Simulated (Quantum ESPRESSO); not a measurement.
# Optical response of CaS (Oldhamite), part 2 of 3

Wanted: where CaS (Oldhamite) starts to absorb, how strongly, and its refractive index. The cell comes from an older database entry, whose edges can differ from later determinations, mostly by under a per cent.

Quantum ESPRESSO 7.5; DFT, PBE, plane waves with norm-conserving potentials (PseudoDojo), scalar-relativistic, independent-particle optical response without local fields and without the non-local commutator.

So far. Step 2 (Ground state): There is a gap, 2.42 eV on this mesh (points off the mesh can give less), so no carriers' term is needed.

The database entry behind the starting cell differs from later determinations by our own check (0.1 to 0.3 % short, probably kX units), so it need not match the best structure at ambient conditions.

## (3) Ground state with the final occupations

Level of this step: DFT, PBE, plane waves with norm-conserving potentials (PseudoDojo), scalar-relativistic, ground state (Quantum ESPRESSO).

With the gap or the metal settled, the ground state is repeated with the fitting occupations, and the later steps take its density.

The input, scf.in:

```
&control
  calculation = 'scf'
  prefix = 'x'
  outdir = './tmp'
  pseudo_dir = './'
  verbosity = 'high'
/
&system
  ibrav = 0
  nat = 2
  ntyp = 2
  ecutwfc = 70
  occupations = 'fixed'
/
&electrons
  conv_thr = 1e-09
  electron_maxstep = 100
/
ATOMIC_SPECIES
  Ca 1.0 Ca.upf
  S 1.0 S.upf
CELL_PARAMETERS angstrom
  0.000000000000 2.843000000000 2.843000000000
  2.843000000000 0.000000000000 2.843000000000
  2.843000000000 2.843000000000 0.000000000000
ATOMIC_POSITIONS crystal
  Ca 0.000000000000 0.000000000000 0.000000000000
  S 0.500000000000 0.500000000000 0.500000000000
K_POINTS automatic
  7 7 7 0 0 0
```

Launch:

```bash
mpirun -n 4 pw.x -nk 4 -in scf.in
```

The program printed:

```text
[banner, memory and clock lines left out]

     using ibrav=0 with symmetry is DISCOURAGED, use correct ibrav instead

     G-vector sticks info

     bravais-lattice index     =            0
     lattice parameter (alat)  =       7.5979  a.u.
     unit-cell volume          =     310.1396 (a.u.)^3
     number of atoms/cell      =            2
     number of atomic types    =            2
     number of electrons       =        16.00
     number of Kohn-Sham states=            8
     kinetic-energy cutoff     =      70.0000  Ry
     charge density cutoff     =     280.0000  Ry
     scf convergence threshold =      1.0E-09
     mixing beta               =       0.7000
     number of iterations used =            8  plain     mixing
     Exchange-correlation= PBE
                           (   1   4   3   4   0   0   0)

     celldm(1)=   7.597850  celldm(2)=   0.000000  celldm(3)=   0.000000
     celldm(4)=   0.000000  celldm(5)=   0.000000  celldm(6)=   0.000000

     crystal axes: (cart. coord. in units of alat)
               a(1) = (   0.000000   0.707107   0.707107 )
               a(2) = (   0.707107   0.000000   0.707107 )
               a(3) = (   0.707107   0.707107   0.000000 )

     reciprocal axes: (cart. coord. in units 2 pi/alat)
               b(1) = ( -0.707107  0.707107  0.707107 )
               b(2) = (  0.707107 -0.707107  0.707107 )
               b(3) = (  0.707107  0.707107 -0.707107 )

     ./Ca.upf
     Pseudo is Norm-conserving + core correction, Zval = 10.0
     Generated using ONCVPSP code by D. R. Hamann
     Using radial grid of 1766 points,  6 beta functions with:
                l(1) =   0
                l(2) =   0
                l(3) =   1
                l(4) =   1
                l(5) =   2
                l(6) =   2

     ./S.upf
     Pseudo is Norm-conserving + core correction, Zval =  6.0
     Generated using ONCVPSP code by D. R. Hamann
     Using radial grid of 1146 points,  6 beta functions with:
                l(1) =   0
                l(2) =   0
                l(3) =   1
                l(4) =   1
                l(5) =   2
                l(6) =   2

     atomic species   valence    mass     pseudopotential
     Ca               10.00     1.00000     Ca( 1.00)
     S                 6.00     1.00000     S ( 1.00)

     48 Sym. Ops., with inversion, found

                                    s                        frac. trans.

     [... symmetry matrices left out ...]
   Cartesian axes

     site n.     atom                  positions (alat units)
         1        Ca     tau(   1) = (   0.0000000   0.0000000   0.0000000  )
         2        S      tau(   2) = (   0.7071068   0.7071068   0.7071068  )

   Crystallographic axes

     site n.     atom                  positions (cryst. coord.)
         1        Ca     tau(   1) = (  0.0000000  0.0000000  0.0000000  )
         2        S      tau(   2) = (  0.5000000  0.5000000  0.5000000  )

     number of k points=    20
                       cart. coord. in units 2pi/alat
        k(    1) = (   0.0000000   0.0000000   0.0000000), wk =   0.0058309
        k(    2) = (   0.1010153   0.1010153  -0.1010153), wk =   0.0466472
        k(    3) = (   0.2020305   0.2020305  -0.2020305), wk =   0.0466472
        k(    4) = (   0.3030458   0.3030458  -0.3030458), wk =   0.0466472
        k(    5) = (   0.2020305  -0.0000000   0.0000000), wk =   0.0349854
        k(    6) = (   0.3030458   0.1010153  -0.1010153), wk =   0.1399417
        k(    7) = (   0.4040610   0.2020305  -0.2020305), wk =   0.1399417
        k(    8) = (  -0.2020305  -0.4040610   0.4040610), wk =   0.1399417
        k(    9) = (  -0.1010153  -0.3030458   0.3030458), wk =   0.1399417
        k(   10) = (  -0.0000000  -0.2020305   0.2020305), wk =   0.0699708
        k(   11) = (   0.4040610  -0.0000000   0.0000000), wk =   0.0349854
        k(   12) = (   0.5050763   0.1010153  -0.1010153), wk =   0.1399417
        k(   13) = (  -0.1010153  -0.5050763   0.5050763), wk =   0.1399417
        k(   14) = (   0.0000000  -0.4040610   0.4040610), wk =   0.0699708
        k(   15) = (   0.6060915  -0.0000000   0.0000000), wk =   0.0349854
        k(   16) = (  -0.0000000  -0.6060915   0.6060915), wk =   0.0699708
[...]
cryst. coord.
[...]
k(   13) = (  -0.0000000   0.2857143  -0.4285714), wk =   0.1399417
        k(   14) = (   0.0000000   0.2857143  -0.2857143), wk =   0.0699708
        k(   15) = (   0.0000000   0.4285714   0.4285714), wk =   0.0349854
        k(   16) = (   0.0000000   0.4285714  -0.4285714), wk =   0.0699708
        k(   17) = (   0.1428571   0.2857143   0.4285714), wk =   0.1399417
        k(   18) = (   0.1428571   0.2857143  -0.4285714), wk =   0.2798834
        k(   19) = (   0.1428571   0.4285714  -0.4285714), wk =   0.1399417
        k(   20) = (   0.1428571   0.4285714  -0.2857143), wk =   0.1399417

     Dense  grid:    24357 G-vectors     FFT dimensions: (  45,  45,  45)

     Initial potential from superposition of free atoms

     starting charge      15.9950, renormalised to      16.0000
     Starting wfcs are    9 randomized atomic wfcs

     Self-consistent Calculation

     iteration #  1     ecut=    70.00 Ry     beta= 0.70
     Davidson diagonalization with overlap

            54 MiB given to the printing process from OS
            21 MiB allocation reported by mallinfo(arena+hblkhd)
------------------
     ethr =  1.00E-02,  avg # of iterations =  1.9

     Threshold (ethr) on eigenvalues was too large:
     Diagonalizing with lowered threshold

     Davidson diagonalization with overlap

            54 MiB given to the printing process from OS
            24 MiB allocation reported by mallinfo(arena+hblkhd)
------------------
     ethr =  7.76E-04,  avg # of iterations =  3.9

     total energy              =     -99.78683208 Ry
     estimated scf accuracy    <       0.07954439 Ry

     iteration #  2     ecut=    70.00 Ry     beta= 0.70
     Davidson diagonalization with overlap

            64 MiB given to the printing process from OS
            28 MiB allocation reported by mallinfo(arena+hblkhd)
------------------
     ethr =  4.97E-04,  avg # of iterations =  4.2

     total energy              =     -99.80909690 Ry
     estimated scf accuracy    <       0.03190014 Ry

     iteration #  3     ecut=    70.00 Ry     beta= 0.70
     Davidson diagonalization with overlap

            65 MiB given to the printing process from OS
            28 MiB allocation reported by mallinfo(arena+hblkhd)
------------------
     ethr =  1.99E-04,  avg # of iterations =  2.4

     total energy              =     -99.81601122 Ry
     estimated scf accuracy    <       0.00052000 Ry

     iteration #  4     ecut=    70.00 Ry     beta= 0.70
     Davidson diagonalization with overlap

            66 MiB given to the printing process from OS
            29 MiB allocation reported by mallinfo(arena+hblkhd)
------------------
     ethr =  3.25E-06,  avg # of iterations =  5.6

     total energy              =     -99.81671864 Ry
     estimated scf accuracy    <       0.00081277 Ry

     iteration #  5     ecut=    70.00 Ry     beta= 0.70
     Davidson diagonalization with overlap

            67 MiB given to the printing process from OS
            30 MiB allocation reported by mallinfo(arena+hblkhd)
------------------
     ethr =  3.25E-06,  avg # of iterations =  2.6

     total energy              =     -99.81683701 Ry
     estimated scf accuracy    <       0.00003254 Ry

     iteration #  6     ecut=    70.00 Ry     beta= 0.70
     Davidson diagonalization with overlap

            67 MiB given to the printing process from OS
            31 MiB allocation reported by mallinfo(arena+hblkhd)
------------------
     ethr =  2.03E-07,  avg # of iterations =  4.5

     total energy              =     -99.81685781 Ry
     estimated scf accuracy    <       0.00000019 Ry

     iteration #  7     ecut=    70.00 Ry     beta= 0.70
     Davidson diagonalization with overlap

            68 MiB given to the printing process from OS
            31 MiB allocation reported by mallinfo(arena+hblkhd)
------------------
     ethr =  1.18E-09,  avg # of iterations =  6.8

     total energy              =     -99.81685846 Ry
     estimated scf accuracy    <       0.00000059 Ry

     iteration #  8     ecut=    70.00 Ry     beta= 0.70
     Davidson diagonalization with overlap

            69 MiB given to the printing process from OS
            32 MiB allocation reported by mallinfo(arena+hblkhd)
------------------
     ethr =  1.18E-09,  avg # of iterations =  3.3

     total energy              =     -99.81685851 Ry
     estimated scf accuracy    <       0.00000004 Ry

     iteration #  9     ecut=    70.00 Ry     beta= 0.70
     Davidson diagonalization with overlap

            70 MiB given to the printing process from OS
            33 MiB allocation reported by mallinfo(arena+hblkhd)
------------------
     ethr =  2.24E-10,  avg # of iterations =  5.0

     total energy              =     -99.81685853 Ry
     estimated scf accuracy    <          9.7E-09 Ry

     iteration # 10     ecut=    70.00 Ry     beta= 0.70
     Davidson diagonalization with overlap

            70 MiB given to the printing process from OS
            34 MiB allocation reported by mallinfo(arena+hblkhd)
------------------
     ethr =  6.05E-11,  avg # of iterations =  2.1

     total energy              =     -99.81685853 Ry
     estimated scf accuracy    <          2.6E-09 Ry

     iteration # 11     ecut=    70.00 Ry     beta= 0.70
     Davidson diagonalization with overlap

            70 MiB given to the printing process from OS
            34 MiB allocation reported by mallinfo(arena+hblkhd)
------------------
     ethr =  1.60E-11,  avg # of iterations =  2.6

     End of self-consistent calculation

          k = 0.0000 0.0000 0.0000 (  3119 PWs)   bands (ev):

   -33.1262 -14.0979 -14.0979 -14.0979  -5.2465   6.0886   6.0886   6.0886

     occupation numbers
     1.0000   1.0000   1.0000   1.0000   1.0000   1.0000   1.0000   1.0000

          k = 0.1010 0.1010-0.1010 (  3077 PWs)   bands (ev):

   -33.1240 -14.1307 -14.1004 -14.1004  -5.1069   5.2669   5.8039   5.8039

     occupation numbers
     1.0000   1.0000   1.0000   1.0000   1.0000   1.0000   1.0000   1.0000

          k = 0.2020 0.2020-0.2020 (  3040 PWs)   bands (ev):

   -33.1191 -14.2026 -14.1060 -14.1060  -4.7726   3.9543   5.2984   5.2984

     occupation numbers
     1.0000   1.0000   1.0000   1.0000   1.0000   1.0000   1.0000   1.0000

          k = 0.3030 0.3030-0.3030 (  3064 PWs)   bands (ev):

   -33.1152 -14.2587 -14.1105 -14.1105  -4.4775   3.1044   4.9722   4.9722

     occupation numbers
     1.0000   1.0000   1.0000   1.0000   1.0000   1.0000   1.0000   1.0000

          k = 0.2020-0.0000 0.0000 (  3051 PWs)   bands (ev):

   -33.1233 -14.1284 -14.1072 -14.1072  -5.0729   5.0083   5.8392   5.8392

     occupation numbers
     1.0000   1.0000   1.0000   1.0000   1.0000   1.0000   1.0000   1.0000

          k = 0.3030 0.1010-0.1010 (  3049 PWs)   bands (ev):

   -33.1193 -14.1795 -14.1154 -14.1126  -4.8345   4.1785   5.3556   5.4934

     occupation numbers
     1.0000   1.0000   1.0000   1.0000   1.0000   1.0000   1.0000   1.0000

     [... further k points left out ...]

     highest occupied level (ev):     6.0886

!    total energy              =     -99.81685853 Ry
     estimated scf accuracy    <          8.0E-10 Ry

     The total energy is the sum of the following terms:
     one-electron contribution =     -27.28098290 Ry
     hartree contribution      =      18.83852136 Ry
     xc contribution           =     -21.17333608 Ry
     ewald contribution        =     -70.20106092 Ry

     convergence has been achieved in  11 iterations

     XML data file, charge density, pseudopotentials, collected wavefunctions

                                        0.00s GPU  (     295 calls)
```

It took 8.3 s on 4 MPI ranks of Arm Neoverse N1, shared host; peak memory 0.07 GiB.

## (4) Bands on the whole mesh, 11×11×11

At the fixed density, many empty bands are solved on the mesh of the response, since the spectrum sums over them.

This step: DFT, PBE, plane waves with norm-conserving potentials (PseudoDojo), scalar-relativistic, bands at fixed density (Quantum ESPRESSO 7.5).

nscf.in, as its differences from scf.in of step 3:

```diff
@@ -1,3 +1,3 @@
 &control
-  calculation = 'scf'
+  calculation = 'nscf'
   prefix = 'x'
@@ -5,3 +5,2 @@
   pseudo_dir = './'
-  verbosity = 'high'
 /
@@ -13,2 +12,5 @@
   occupations = 'fixed'
+  nbnd = 28
+  nosym = .true.
+  noinv = .true.
 /
@@ -17,2 +19,3 @@
   electron_maxstep = 100
+  diago_full_acc = .true.
 /
@@ -29,2 +32,2 @@
 K_POINTS automatic
-  7 7 7 0 0 0
+  11 11 11 0 0 0
```

Launch:

```bash
mpirun -n 4 pw.x -nk 4 -in nscf.in
```

The program printed:

```text
[banner, memory and clock lines left out]

     Atomic positions and unit cell read from directory:

     G-vector sticks info

     bravais-lattice index     =            0
     lattice parameter (alat)  =       7.5979  a.u.
     unit-cell volume          =     310.1396 (a.u.)^3
     number of atoms/cell      =            2
     number of atomic types    =            2
     number of electrons       =        16.00
     number of Kohn-Sham states=           28
     kinetic-energy cutoff     =      70.0000  Ry
     charge density cutoff     =     280.0000  Ry
     Exchange-correlation= PBE
                           (   1   4   3   4   0   0   0)

     celldm(1)=   7.597850  celldm(2)=   0.000000  celldm(3)=   0.000000
     celldm(4)=   0.000000  celldm(5)=   0.000000  celldm(6)=   0.000000

     crystal axes: (cart. coord. in units of alat)
               a(1) = (   0.000000   0.707107   0.707107 )
               a(2) = (   0.707107   0.000000   0.707107 )
               a(3) = (   0.707107   0.707107   0.000000 )

     reciprocal axes: (cart. coord. in units 2 pi/alat)
               b(1) = ( -0.707107  0.707107  0.707107 )
               b(2) = (  0.707107 -0.707107  0.707107 )
               b(3) = (  0.707107  0.707107 -0.707107 )

     ./Ca.upf
     Pseudo is Norm-conserving + core correction, Zval = 10.0
     Generated using ONCVPSP code by D. R. Hamann
     Using radial grid of 1766 points,  6 beta functions with:
                l(1) =   0
                l(2) =   0
                l(3) =   1
                l(4) =   1
                l(5) =   2
                l(6) =   2

     ./S.upf
     Pseudo is Norm-conserving + core correction, Zval =  6.0
     Generated using ONCVPSP code by D. R. Hamann
     Using radial grid of 1146 points,  6 beta functions with:
                l(1) =   0
                l(2) =   0
                l(3) =   1
                l(4) =   1
                l(5) =   2
                l(6) =   2

     atomic species   valence    mass     pseudopotential
     Ca               10.00     1.00000     Ca( 1.00)
     S                 6.00     1.00000     S ( 1.00)

     No symmetry found

   Cartesian axes

     site n.     atom                  positions (alat units)
         1        Ca     tau(   1) = (   0.0000000   0.0000000   0.0000000  )
         2        S      tau(   2) = (   0.7071068   0.7071068   0.7071068  )

     number of k points=  1331

     Number of k-points >= 100: set verbosity='high' to print them.

     Dense  grid:    24357 G-vectors     FFT dimensions: (  45,  45,  45)

     The potential is recalculated from file :

     Starting wfcs are    9 randomized atomic wfcs +   19 random wfcs

     Band Structure Calculation
     Davidson diagonalization with overlap

     ethr =  6.25E-12,  avg # of iterations = 42.6

     End of band structure calculation

     Number of k-points >= 100: set verbosity='high' to print the bands.

     highest occupied, lowest unoccupied level (ev):     6.0888    8.4696

     XML data file, pseudopotentials, collected wavefunctions

                                        0.00s GPU  (   15906 calls)

[... left out ...]
ulation
     Davidson diagonalization with overlap

     ethr =  6.25E-12,  avg # of iterations = 42.6

     End of band structure calculation

     Number of k-points >= 100: set verbosity='high' to print the bands.

     highest occupied, lowest unoccupied level (ev):     6.0888    8.4696

     XML data file, pseudopotentials, collected wavefunctions

                                        0.00s GPU  (   15906 calls)
```

The job ended after 17 min (4 MPI ranks; peak memory 0.06 GiB; 67 min of CPU time).

[end of part 2 of 3]

[Machine, clock, banner and «Message from routine» lines are left out of the logs.]

[Logs are printed without paths, hosts, clocks, repeated set-up lines and the standing remarks that a program may print on its own settings, such as how far it seeks lower states.]

[Hosts, paths, dates, database ids (printed as entryN), source tags and the programs' standing remarks are cut or masked in the printed files.]
